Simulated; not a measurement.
# The substitutional impurity Bi_C in Be2C (Fm-3m) at charge −1

How does the lattice of Be2C (Fm-3m) respond to Bi_C at charge −1, and which states lie at the filling edge? The model is a cell of 36 host atoms with 1 C taken out and 1 Bi put in.

Main program and level: unnamed code; plane-wave PAW DFT, LDA; relaxation and single points of a defect supercell at fixed charge in a uniform background.

## (1) The starting structure

The cell holds 36 atoms: 24 Be, 11 C and 1 Bi. Its edges and angles: a = 6.035 Å, b = 6.035 Å, c = 9.053 Å, α = 60.0°, β = 60.0°, γ = 60.0°. It derives from Be2C (space group Fm-3m). Nearest the centre at fractional (0.500, 0.500, 0.667): Bi36 at 0.00 Å, Be26 at 1.85 Å, Be4 at 1.85 Å, Be7 at 1.85 Å, Be17 at 1.85 Å, Be22 at 1.85 Å, Be35 at 1.85 Å, Be13 at 1.85 Å. The cell carries charge −1.

As a file:

```xyz
36
Lattice="0.0000 4.2677 4.2677 4.2677 0.0000 4.2677 6.4016 6.4016 0.0000" Properties=species:S:1:pos:R:3 pbc="T T T"
Be    3.2008    3.2008    3.2008
Be    1.0669    1.0669    1.0669
C     0.0000    0.0000    0.0000
Be    5.3347    5.3347    3.2008
Be    3.2008    3.2008    1.0669
C     2.1339    2.1339    0.0000
Be    7.4685    7.4685    3.2008
Be    5.3347    5.3347    1.0669
C     4.2677    4.2677    0.0000
Be    5.3347    3.2008    5.3347
Be    3.2008    1.0669    3.2008
C     2.1339    0.0000    2.1339
Be    7.4685    5.3347    5.3347
Be    5.3347    3.2008    3.2008
C     4.2677    2.1339    2.1339
Be    9.6024    7.4685    5.3347
Be    7.4685    5.3347    3.2008
C     6.4016    4.2677    2.1339
Be    3.2008    5.3347    5.3347
Be    1.0669    3.2008    3.2008
C     0.0000    2.1339    2.1339
Be    5.3347    7.4685    5.3347
Be    3.2008    5.3347    3.2008
C     2.1339    4.2677    2.1339
Be    7.4685    9.6024    5.3347
Be    5.3347    7.4685    3.2008
C     4.2677    6.4016    2.1339
Be    5.3347    5.3347    7.4685
Be    3.2008    3.2008    5.3347
C     2.1339    2.1339    4.2677
Be    7.4685    7.4685    7.4685
Be    5.3347    5.3347    5.3347
C     4.2677    4.2677    4.2677
Be    9.6024    9.6024    7.4685
Be    7.4685    7.4685    5.3347
Bi    6.4016    6.4016    4.2677
```

Known beforehand: the electronic dielectric constant, 6.91, and the static one, 13.69, computed on the host (DFPT, PBEsol, on the LDA cell), and a cell off the functional's own equilibrium shifts the ionic part.

The cell's shortest repeat is 6.0 Å.

The total moment is held at 2 μB.

## (2) Geometry, LDA

Each atom starts 0.03 Å or so off its site in a random direction: a symmetric start keeps its symmetry, and would miss off-centre moves and Jahn–Teller distortions. Forces are taken on a 2×2×2 shifted mesh. The cell holds 1 electron more than the neutral one, with a uniform background that keeps it neutral on the whole. The moment is locked at 2 μB to get this spin state; other moments, where tried, are runs of their own.

qm1_M2.relax/input.yaml reads:

```yaml
crystal:
  lattice:
    - [0.0, 2.13386034, 2.13386034]
    - [2.13386034, 0.0, 2.13386034]
    - [2.13386034, 2.13386034, 0.0]
  atoms:
    - { symbol: Be, position: [0.75, 0.75, 0.75] }
    - { symbol: Be, position: [0.25, 0.25, 0.25] }
    - { symbol: C, position: [0.0, 0.0, 0.0] }
  supercell: [2, 2, 3]
  defects: [{ substitution: { at: 35, symbol: Bi } }]
total_charge: -1
basis:
  ecutwfc: 420
  xc_grid: 2
hamiltonian:
  xc: lda
  pseudopotentials: { kind: paw, paw: { folder: soft_1 }, xc_functional: pbe }
kpoints:
  mp_grid: { grid: [2, 2, 2], shift: [0.5, 0.5, 0.5] }
magnetization:
  spin_polarized: true
  initial_magnetization: 2
  spin_locking: { lock_magnetization: hard }
scf:
  occupations: { method: fixed }
  max_iter: 80
output:
  forces: true
  charged_corrections: { epsilon: 6.91, static_epsilon: 13.69 }
relax:
  f_tol: 0.02
  max_steps: 80
  random_displacement: { amplitude: 0.03, seed: 7130 }
checkpoint:
  write: "../qm1_M2.relax.run"
  compress: false
  write_wavefunctions: true
  write_every: 100000
```

Launch:

```sh
> dft run input.yaml --threads 4 --pin off --max-ram 15073MiB --backend cpu --events-out ev --progress --plain --runs-dir out
```

Numbers of over 12 decimals in the logs are rounded to 6 here.

Log:

```text
[... repeated set-up lines and file paths are left out, and long positions are rounded to six places ...]
Engine: dft, aarch64-unknown-linux-gnu
Pseudopotentials: kind: paw
Pseudopotential: Be, paw, valence charge 2, recommended cutoff 420 eV (normal), soft_1/Be.paw
Pseudopotential: C, paw, valence charge 4, recommended cutoff 420 eV (normal), soft_1/C.paw
Pseudopotential: Bi, paw, valence charge 15, recommended cutoff 420 eV (normal), soft_1/Bi.paw
Functional definition: SPW92
  exchange = slater_x
  correlation = pw_c
Crystal: 36 atoms, lattice volume = 233.190 Å³
Basis set: ecut = 420 eV, 4543 PW (Γ), exchange–correlation on 90×90×128 points (8 copies of the dense FFT grid, shifted against one another)
Bands: 91, of which v1, the nominal top of the filled ones, is band 54 counted from 1 (53 counted from 0)
Symmetry: 1 space group operations
k-points: 4 of 8 (time reversal used)
Non-local potential: Be, projectors of the file, l = 0: 2, l = 1: 2, l = 2: 1
Non-local potential: C, projectors of the file, l = 0: 2, l = 1: 2, l = 2: 1
Non-local potential: Bi, projectors of the file, l = 0: 2, l = 1: 2, l = 2: 2, l = 3: 1
PAW form: soft (Blöchl's): semilocal exchange-correlation on the pseudo side does not see the compensation charge
PAW frozen core: Be, regenerated for the run's functional, and the local potential with it (the file was generated under x = pbe(κ = 0.804, μ = 0.219515), c = pbe(β = 0.066725))
PAW frozen core: C, regenerated for the run's functional, and the local potential with it (the file was generated under x = pbe(κ = 0.804, μ = 0.219515), c = pbe(β = 0.066725))
PAW frozen core: Bi, regenerated for the run's functional, and the local potential with it (the file was generated under x = pbe(κ = 0.804, μ = 0.219515), c = pbe(β = 0.066725))
PAW one-centre angular grid: Be, 110 points (default); XC on 64 Gauss nodes
PAW one-centre angular grid: C, 110 points (default); XC on 64 Gauss nodes
PAW one-centre angular grid: Bi, 590 points (default); XC on 64 Gauss nodes
Initial density: superposition of atomic densities (chi_scale 0.1, normalization cell, long waves kept (reshape's long-wave potential 0.42 eV rms))
Starting moments: Σ|m| = 2 μB on 36 of 36 sites
Initial wavefunctions: pseudopotential atomic-orbital guess
Functional: x = slater, c = lda
SCF iter   1: F=—  HF=-16857.264296 eV  |F-HF|=—  |Δ(HF+E_count)|=         —  Δρ=4.67e-2 (↑4.51e-2 ↓4.67e-2)  dr2=2.59e1  dr2_m=3.33e-2  M=2.000 μB ∫|m|=2.000 μB  β_m=0.30  ethr=3.10e-3  ⟨swp⟩=8.0  Hψ=3290  notcnv=0  defer=272
preconditioner: auto → Resta (q_TF=auto, 2.400 Å⁻¹)  ε∞=3.9  [insulator: Δε(μ)=0.009 eV  Ē_g=14.183 eV  n_scr=44 (ndim 8)  ℏωp=24.1 eV  f_vac=0.000  ε∞_Penn≈3.9]
spin=Collinear: Resta preconditioning applied to the charge; magnetization (m = ρ↑ − ρ↓) channel mixes plain (no charge-response kernel on spin).
SCF iter   2: F=—  HF=-16851.870009 eV  |F-HF|=—  |Δ(HF+E_count)|=    5.39e0  Δρ=2.74e-2 (↑2.55e-2 ↓2.74e-2)  dr2=8.57e0  dr2_m=1.39e-2  M=2.000 μB ∫|m|=2.000 μB  β_m=0.49  ethr=3.10e-3  ⟨swp⟩=2.4  Hψ=1103  notcnv=0  defer=272
SCF iter   3: F=—  HF=-16849.396305 eV  |F-HF|=—  |Δ(HF+E_count)|=    2.47e0  Δρ=7.93e-3 (↑6.95e-3 ↓7.93e-3)  dr2=4.53e-1  dr2_m=1.27e-3  M=2.000 μB ∫|m|=2.000 μB  β_m=0.71  ethr=3.10e-3  ⟨swp⟩=3.6  Hψ=933  notcnv=0  defer=277
SCF iter   4: F=—  HF=-16849.272830 eV  |F-HF|=—  |Δ(HF+E_count)|=   1.23e-1  Δρ=1.13e-3 (↑1.13e-3 ↓1.10e-3)  dr2=2.23e-2  dr2_m=6.33e-5  M=2.000 μB ∫|m|=2.000 μB  β_m=0.71  ethr=4.19e-4  ⟨swp⟩=3.0  Hψ=1028  notcnv=0  defer=279
SCF iter   5: F=—  HF=-16849.268535 eV  |F-HF|=—  |Δ(HF+E_count)|=   4.30e-3  Δρ=3.47e-4 (↑3.47e-4 ↓3.45e-4)  dr2=1.05e-3  dr2_m=8.00e-6  M=2.000 μB ∫|m|=2.000 μB  β_m=0.82  ethr=2.07e-5  ⟨swp⟩=4.4  Hψ=732  notcnv=0  defer=280
SCF iter   6: F=—  HF=-16849.268516 eV  |F-HF|=—  |Δ(HF+E_count)|=   1.93e-5  Δρ=1.26e-4 (↑1.26e-4 ↓1.18e-4)  dr2=1.56e-4  dr2_m=3.97e-7  M=2.000 μB ∫|m|=2.000 μB  β_m=0.78  ethr=9.76e-7  ⟨swp⟩=2.5  Hψ=1024  notcnv=0  defer=280
SCF iter   7: F=—  HF=-16849.268493 eV  |F-HF|=—  |Δ(HF+E_count)|=   2.35e-5  Δρ=2.93e-5 (↑2.93e-5 ↓2.92e-5)  dr2=8.24e-6  dr2_m=4.67e-8  M=2.000 μB ∫|m|=2.000 μB  β_m=0.80  ethr=9.26e-9  ⟨swp⟩=4.6  Hψ=2466  notcnv=0
SCF iter   8: F=-16849.268492 eV  HF=-16849.268492 eV  |F-HF|=1.74e-8  |Δ(HF+E_count)|=   9.29e-7  Δρ=5.77e-6 (↑5.77e-6 ↓5.53e-6)  dr2=1.87e-7  dr2_m=3.18e-9  M=2.000 μB ∫|m|=2.000 μB  ethr=7.63e-9  ⟨swp⟩=4.8  Hψ=1644  notcnv=0
SCF 1 converged in 8 iterations: F = -16849.268492 eV  dr2 = 1.87e-7
  greatest PAW one-centre occupation: 0.990 electrons in one spin orbital (limit 2), on the Bi atom at site 35 (counted from 0), in its partial waves of l = 2
relax step   1: F+E_penalty+E_count = -16849.26849168 eV  Δ(F+E_penalty+E_count) = +0.000e0 eV  max|allowed force component| = 6.561e0 eV/Å  Δτ_max = 0.0000 Å  (8 SCF iters, dr2 threshold 1.00e-5 eV, accepted)
[... the SCF cycles and remarks between the steps are left out from here to the last step ...]
relax step   2: F+E_penalty+E_count = -16859.06955890 eV  Δ(F+E_penalty+E_count) = -9.801e0 eV  max|allowed force component| = 2.504e0 eV/Å  Δτ_max = 0.1877 Å  (6 SCF iters, dr2 threshold 1.00e-4 eV, accepted)
relax step   3: F+E_penalty+E_count = -16861.37368566 eV  Δ(F+E_penalty+E_count) = -2.304e0 eV  max|allowed force component| = 4.484e-1 eV/Å  Δτ_max = 0.2000 Å  (6 SCF iters, dr2 threshold 1.00e-4 eV, accepted)
relax step   4: F+E_penalty+E_count = -16861.45264981 eV  Δ(F+E_penalty+E_count) = -7.896e-2 eV  max|allowed force component| = 3.942e-1 eV/Å  Δτ_max = 0.0785 Å  (6 SCF iters, dr2 threshold 1.26e-5 eV, accepted)
relax step   5: F+E_penalty+E_count = -16861.55898530 eV  Δ(F+E_penalty+E_count) = -1.063e-1 eV  max|allowed force component| = 1.083e-1 eV/Å  Δτ_max = 0.0674 Å  (6 SCF iters, dr2 threshold 9.71e-6 eV, accepted)
relax step   6: F+E_penalty+E_count = -16861.56392518 eV  Δ(F+E_penalty+E_count) = -4.940e-3 eV  max|allowed force component| = 5.000e-2 eV/Å  Δτ_max = 0.0059 Å  (6 SCF iters, dr2 threshold 8.85e-7 eV, accepted)
relax step   7: F+E_penalty+E_count = -16861.56617757 eV  Δ(F+E_penalty+E_count) = -2.252e-3 eV  max|allowed force component| = 3.030e-2 eV/Å  Δτ_max = 0.0090 Å  (7 SCF iters, accepted)
SCF iter   1: F=—  HF=-16861.567258 eV  |F-HF|=—  |Δ(HF+E_count)|=         —  Δρ=4.22e-4 (↑4.22e-4 ↓2.21e-4)  dr2=1.57e-3  dr2_m=6.94e-5  M=2.000 μB ∫|m|=2.000 μB  β_m=0.30  ethr=9.90e-6  ⟨swp⟩=5.0  Hψ=1463  notcnv=0  defer=280
[...]
SCF iter   6: F=-16861.566816 eV  HF=-16861.566816 eV  |F-HF|=6.80e-10  |Δ(HF+E_count)|=  5.57e-10  Δρ=4.06e-7 (↑4.06e-7 ↓3.53e-7)  dr2=1.20e-9  dr2_m=6.92e-11  M=2.000 μB ∫|m|=2.000 μB  ethr=1.53e-11  ⟨swp⟩=1.0  Hψ=1617  notcnv=0
SCF 8 converged in 6 iterations: F = -16861.566816 eV  dr2 = 1.20e-9
relax step   8: F+E_penalty+E_count = -16861.56681612 eV  Δ(F+E_penalty+E_count) = -6.385e-4 eV  max|allowed force component| = 1.601e-2 eV/Å  Δτ_max = 0.0037 Å  (6 SCF iters, accepted)
NSCF: frozen V_eff on 4 k-points
the band table was solved once a step of the walk had ended and its energy, with any forces and stress, was formed, with the checks that follow a solve (4410 applications of the Hamiltonian). They found nothing against the state; [...]
SCF converged after 6 iterations
Stability checked in part: among states of this total moment the steps that led to this state did not find it unstable. No probe was made; neither looks for a lower state of another moment (fixed_total_moment; see scf.lower_state_search)
Magnetization: 2.0000 μB (55.0000 up, 53.0000 down)
Absolute magnetization: 2.0000 μB (∫|ρ↑−ρ↓|, with the PAW one-centre terms)
Spin contamination: 0.0008 ħ² per cell (⟨S²⟩ above its minimum at these occupations)
Per-site moments (μB) at R_I (Å): [(0.00695673, 0.725677), (0.00879297, 0.744697), (0.028440, 0.733191), [... 33 left out ...]
Free energy (F): -16861.566816 eV
Harris-Foulkes:  -16861.566816 eV  (|F-HF|=6.80e-10)
Internal energy: -16861.566816 eV  (E = F + TS)
E sigma→0 (E₀):  -16861.566816 eV
Fermi energy:    13.834445 (↑ 14.693826, ↓ 12.266939) eV
--- Per-component energies (eV) ---
  E_band       = 355.829043
  E_kinetic    = 1884.257656
  E_local      = -2149.133352  (includes V_loc(G=0)·N_el)
  E_nonlocal   = 784.689023
  E_hartree    = 812.003722
  E_xc         = -1208.233843
  E_vxc        = -1340.535339  (∫ρ·V_xc dr)
  E_paw        = -12691.856411  (= ΣΔE_a)
  E_vpaw       = -447.457035  (= ΣTr[D̂ρ^β])
  E_aug_tail   = 0.000369  (compensation charges beyond the density's cutoff)
  E_ewald      = -4294.707206
  E_core_change = 1.413227  (= ΣΔE_core)
  E_smearing   = -0.000000  (= −TS)
  E_closure    = -0.000000  (closes the sum)
  E_deformation_potential = -22.156593  (in the stress; not in F)
  Σ components = -16861.566816   (vs F -16861.566816, Δ=0.00e0)
--- Forces (eV/Å), atoms counted from 1 ---
  atom   1  Be     0.00849336     0.00846510    -0.00106515
  atom   2  Be    -0.00275677    -0.00360251     0.00333421
  atom   3  C      0.00259606     0.00153739    -0.00516017
  atom   4  Be     0.00227512     0.00224652    -0.00556377
  atom   5  Be     0.00079375     0.00025713    -0.00023409
  atom   6  C     -0.00280719    -0.00336555     0.00540267
  atom   7  Be     0.01011989     0.00958969    -0.01237944
  atom   8  Be    -0.00266043    -0.00268902    -0.00625276
  atom   9  C      0.00015174     0.00031975     0.00009480
  atom  10  Be    -0.00078513     0.00379766     0.00048839
  atom  11  Be    -0.00176677     0.00185735    -0.00247011
  atom  12  C     -0.00762352    -0.00174785     0.01070952
  atom  13  Be     0.00203747    -0.01557195     0.00430925
  atom  14  Be    -0.00073519     0.00629578    -0.00195271
  atom  15  C      0.00870720     0.00120672    -0.01047988
  atom  16  Be    -0.00716699    -0.00070593     0.00156157
  atom  17  Be     0.01594503    -0.00225905    -0.00331641
  atom  18  C     -0.00097136     0.00058899    -0.00119240
  atom  19  Be     0.00351223    -0.00056800     0.00022220
  atom  20  Be     0.00175812    -0.00129431    -0.00219234
  atom  21  C     -0.00179945    -0.00682832     0.01059231
  atom  22  Be    -0.01600893     0.00196342     0.00471680
  atom  23  Be     0.00641822    -0.00109361    -0.00095739
  atom  24  C      0.00141593     0.00845016    -0.00984425
  atom  25  Be    -0.00036895    -0.00650521     0.00120456
  atom  26  Be    -0.00231645     0.01482037    -0.00282280
  atom  27  C     -0.00017296    -0.00176570    -0.00098983
  atom  28  Be     0.00475682     0.00458372    -0.00411456
  atom  29  Be    -0.00548525    -0.00512324    -0.00099068
  atom  30  C     -0.00703862    -0.00629127     0.00745353
  atom  31  Be     0.00138621     0.00149332     0.00786018
  atom  32  Be    -0.01129592    -0.01025001     0.01324538
  atom  33  C      0.00484309     0.00518205    -0.00634039
  atom  34  Be    -0.00079300    -0.00070343     0.00044555
  atom  35  Be    -0.00268577    -0.00264918     0.00569425
  atom  36  Bi     0.00002957     0.00036034     0.00098381
  max |Σ_I F_I| component: 1.32e-6 eV/Å
--- Charged-cell corrections in eV (Makov–Payne, q = -1.000 e, ε = 13.690) ---
  F (periodic)     = -16861.566816  (uncorrected; the corrections below are reported, never added to it)
  E_corr1          = +0.238149  (monopole, q²α_M/2εL)
  F Makov-Payne    = -16861.328667  (F + E_corr1; no measured alignment; for a localised charge, not one spread in a band: unchecked)
  no potential alignment in this run, which stands beside a crystal: run the host's input off dft write-host-input, and read the two finished runs by dft place-levels (neither reads a slab, a wire or a sheet, whose cell leaves a vacuum)
--- Band table (eV; the first three rows and the last of 8) ---
  k-point 0 ↑: bands = ["-10.9679", "-10.9160", "-10.9059", "-10.7221", [... 83 left out ...] "20.4704", "20.5748", "20.9571", "21.2304"]
  k-point 1 ↑: bands = ["-10.9679", "-10.9160", "-10.9059", "-10.7221", [... 83 left out ...] "20.9035", "20.9318", "21.0337", "21.2270"]
  [... further k-points left out ...]
--- Relaxed structure (8 steps of the walk, 8 accepted, 0 SCFs on fresh bases) ---
  F+E_penalty+E_count = -16861.56681612 eV   max|allowed force component| = 1.601e-2 eV/Å
  atoms:
    - { symbol: Be, position: [0.380087, 0.378492, 0.243686] }
    - { symbol: Be, position: [0.121415, 0.119815, 0.087458] }
    - { symbol: C, position: [-0.000563, -0.002166, 0.002542] }
    - { symbol: Be, position: [0.351665, 0.350072, 0.566221] }
    - { symbol: Be, position: [0.130127, 0.128526, 0.406547] }
    - { symbol: C, position: [0.001606, 8.524188846498648e-6, 0.331667] }
    - { symbol: Be, position: [0.352687, 0.351089, 0.961299] }
    - { symbol: Be, position: [0.118961, 0.117365, 0.762088] }
    - { symbol: C, position: [0.000666, -0.000930, 0.666986] }
    - { symbol: Be, position: [0.373866, 0.874554, 0.248090] }
    - { symbol: Be, position: [0.124887, 0.625640, 0.086117] }
    - { symbol: C, position: [-0.009319, 0.494450, 0.010765] }
    - { symbol: Be, position: [0.354240, 0.945366, 0.565911] }
    - { symbol: Be, position: [0.129130, 0.632467, 0.407235] }
    - { symbol: C, position: [0.010378, 0.503371, 0.323501] }
    - { symbol: Be, position: [0.366992, 0.870315, 0.927073] }
    - { symbol: Be, position: [0.053651, 0.645432, 0.768348] }
    - { symbol: C, position: [0.000699, 0.498968, 0.666945] }
    - { symbol: Be, position: [0.876142, 0.372280, 0.248092] }
    - { symbol: Be, position: [0.627232, 0.123294, 0.086116] }
    - { symbol: C, position: [0.496041, -0.010907, 0.010764] }
    - { symbol: Be, position: [0.946957, 0.352645, 0.565910] }
    - { symbol: Be, position: [0.634060, 0.127523, 0.407242] }
    - { symbol: C, position: [0.504963, 0.008781, 0.323503] }
    - { symbol: Be, position: [0.871910, 0.365406, 0.927060] }
    - { symbol: Be, position: [0.647031, 0.052039, 0.768363] }
    - { symbol: C, position: [0.500558, -0.000891, 0.666954] }
    - { symbol: Be, position: [0.879556, 0.877955, 0.246780] }
    - { symbol: Be, position: [0.620989, 0.619401, 0.090516] }
    - { symbol: C, position: [0.499966, 0.498380, 0.005698] }
    - { symbol: Be, position: [0.882235, 0.880646, 0.572003] }
    - { symbol: Be, position: [0.648155, 0.646581, 0.373270] }
    - { symbol: C, position: [0.501038, 0.499447, 0.328614] }
    - { symbol: Be, position: [0.870982, 0.869380, 0.927692] }
    - { symbol: Be, position: [0.649857, 0.648273, 0.768062] }
    - { symbol: Bi, position: [0.500508, 0.498910, 0.667351] }
```

The job ended after 34 s (4 threads of Arm Neoverse V2, shared host; peak memory 0.81 GiB; 2.2 min of CPU time).

Step by step:

```tsv
step	energy less that of the first step (eV)	largest force component (eV/Å)
1	0.0000	6.5612
2	-9.8011	2.5040
3	-12.1052	0.4484
4	-12.1842	0.3942
5	-12.2905	0.1083
6	-12.2954	0.0500
7	-12.2977	0.0303
8	-12.2983	0.0160
```

The atoms that moved most (Å, from the sites as typed, ahead of the random displacement, the mean shift of all atoms taken out):

```tsv
atom	dx	dy	dz	length
Be35	0.217	0.216	0.208	0.370
Be4	-0.214	-0.214	-0.204	0.365
Be26	-0.192	0.206	-0.215	0.355
Be17	0.206	-0.192	-0.215	0.355
Be13	0.190	-0.205	0.214	0.352
Be22	-0.205	0.190	0.214	0.352
Be7	0.185	0.185	-0.195	0.327
Be32	-0.184	-0.184	0.193	0.324
```

The relaxed structure:

```xyz
36
Lattice="0.0000 4.2677 4.2677 4.2677 0.0000 4.2677 6.4016 6.4016 0.0000" Properties=species:S:1:pos:R:3 pbc="T T T"
Be    3.1753    3.1821    3.2374
Be    1.0712    1.0780    1.0295
C     0.0070    0.0139   -0.0116
Be    5.1187    5.1255    2.9948
Be    3.1511    3.1579    1.1039
C     2.1232    2.1300    0.0069
Be    7.6522    7.6590    3.0035
Be    5.3794    5.3863    1.0086
C     4.2658    4.2726   -0.0011
Be    5.3205    3.1837    5.3279
Be    3.2213    1.0843    3.2030
C     2.1791    0.0291    2.0704
Be    7.6573    5.1345    5.5464
Be    5.3061    3.1580    3.2503
C     4.2192    2.1152    2.1925
Be    9.6490    7.5009    5.2805
Be    7.6732    5.1476    2.9835
C     6.3990    4.2725    2.1324
Be    3.1770    5.3273    5.3279
Be    1.0775    3.2281    3.2030
C     0.0224    2.1859    2.0704
Be    5.1277    7.6641    5.5463
Be    3.1512    5.3130    3.2502
C     2.1084    4.2260    2.1925
Be    7.4941    9.6557    5.2805
Be    5.1408    7.6801    2.9834
C     4.2658    6.4058    2.1324
Be    5.3266    5.3335    7.5006
Be    3.2229    3.2297    5.2936
C     2.1634    2.1702    4.2607
Be    7.4201    7.4269    7.5235
Be    5.1489    5.1557    5.5256
C     4.2351    4.2419    4.2698
Be    9.6490    9.6558    7.4274
Be    7.6835    7.6902    5.5401
Bi    6.4013    6.4081    4.2652
```

The largest force component ends at 0.0160 eV/Å, within the tolerance of 0.02 eV/Å. The energy fell by 12.30 eV, counted from the randomly displaced start.

Neighbours of Bi36 at the end:

```tsv
atom	distance (Å)
Be7	2.173
Be32	2.174
Be22	2.200
Be13	2.200
Be17	2.202
Be26	2.202
Be4	2.215
Be35	2.216
```

(Continued in part 2 of 2.)

[Logs are printed without paths, hosts, clocks, repeated set-up lines and the standing remarks that a program may print on its own settings, such as how far it seeks lower states.]

[Hosts, paths, dates, database ids (printed as entryN), source tags and the programs' standing remarks are cut or masked in the printed files.]

[A defect's name tells the site on which it was built; relaxed atoms can leave that site.]

[For some hosts the program warned that the k-mesh of the response run may be too coarse for force constants and the static dielectric constant; such warnings are not shown here.]
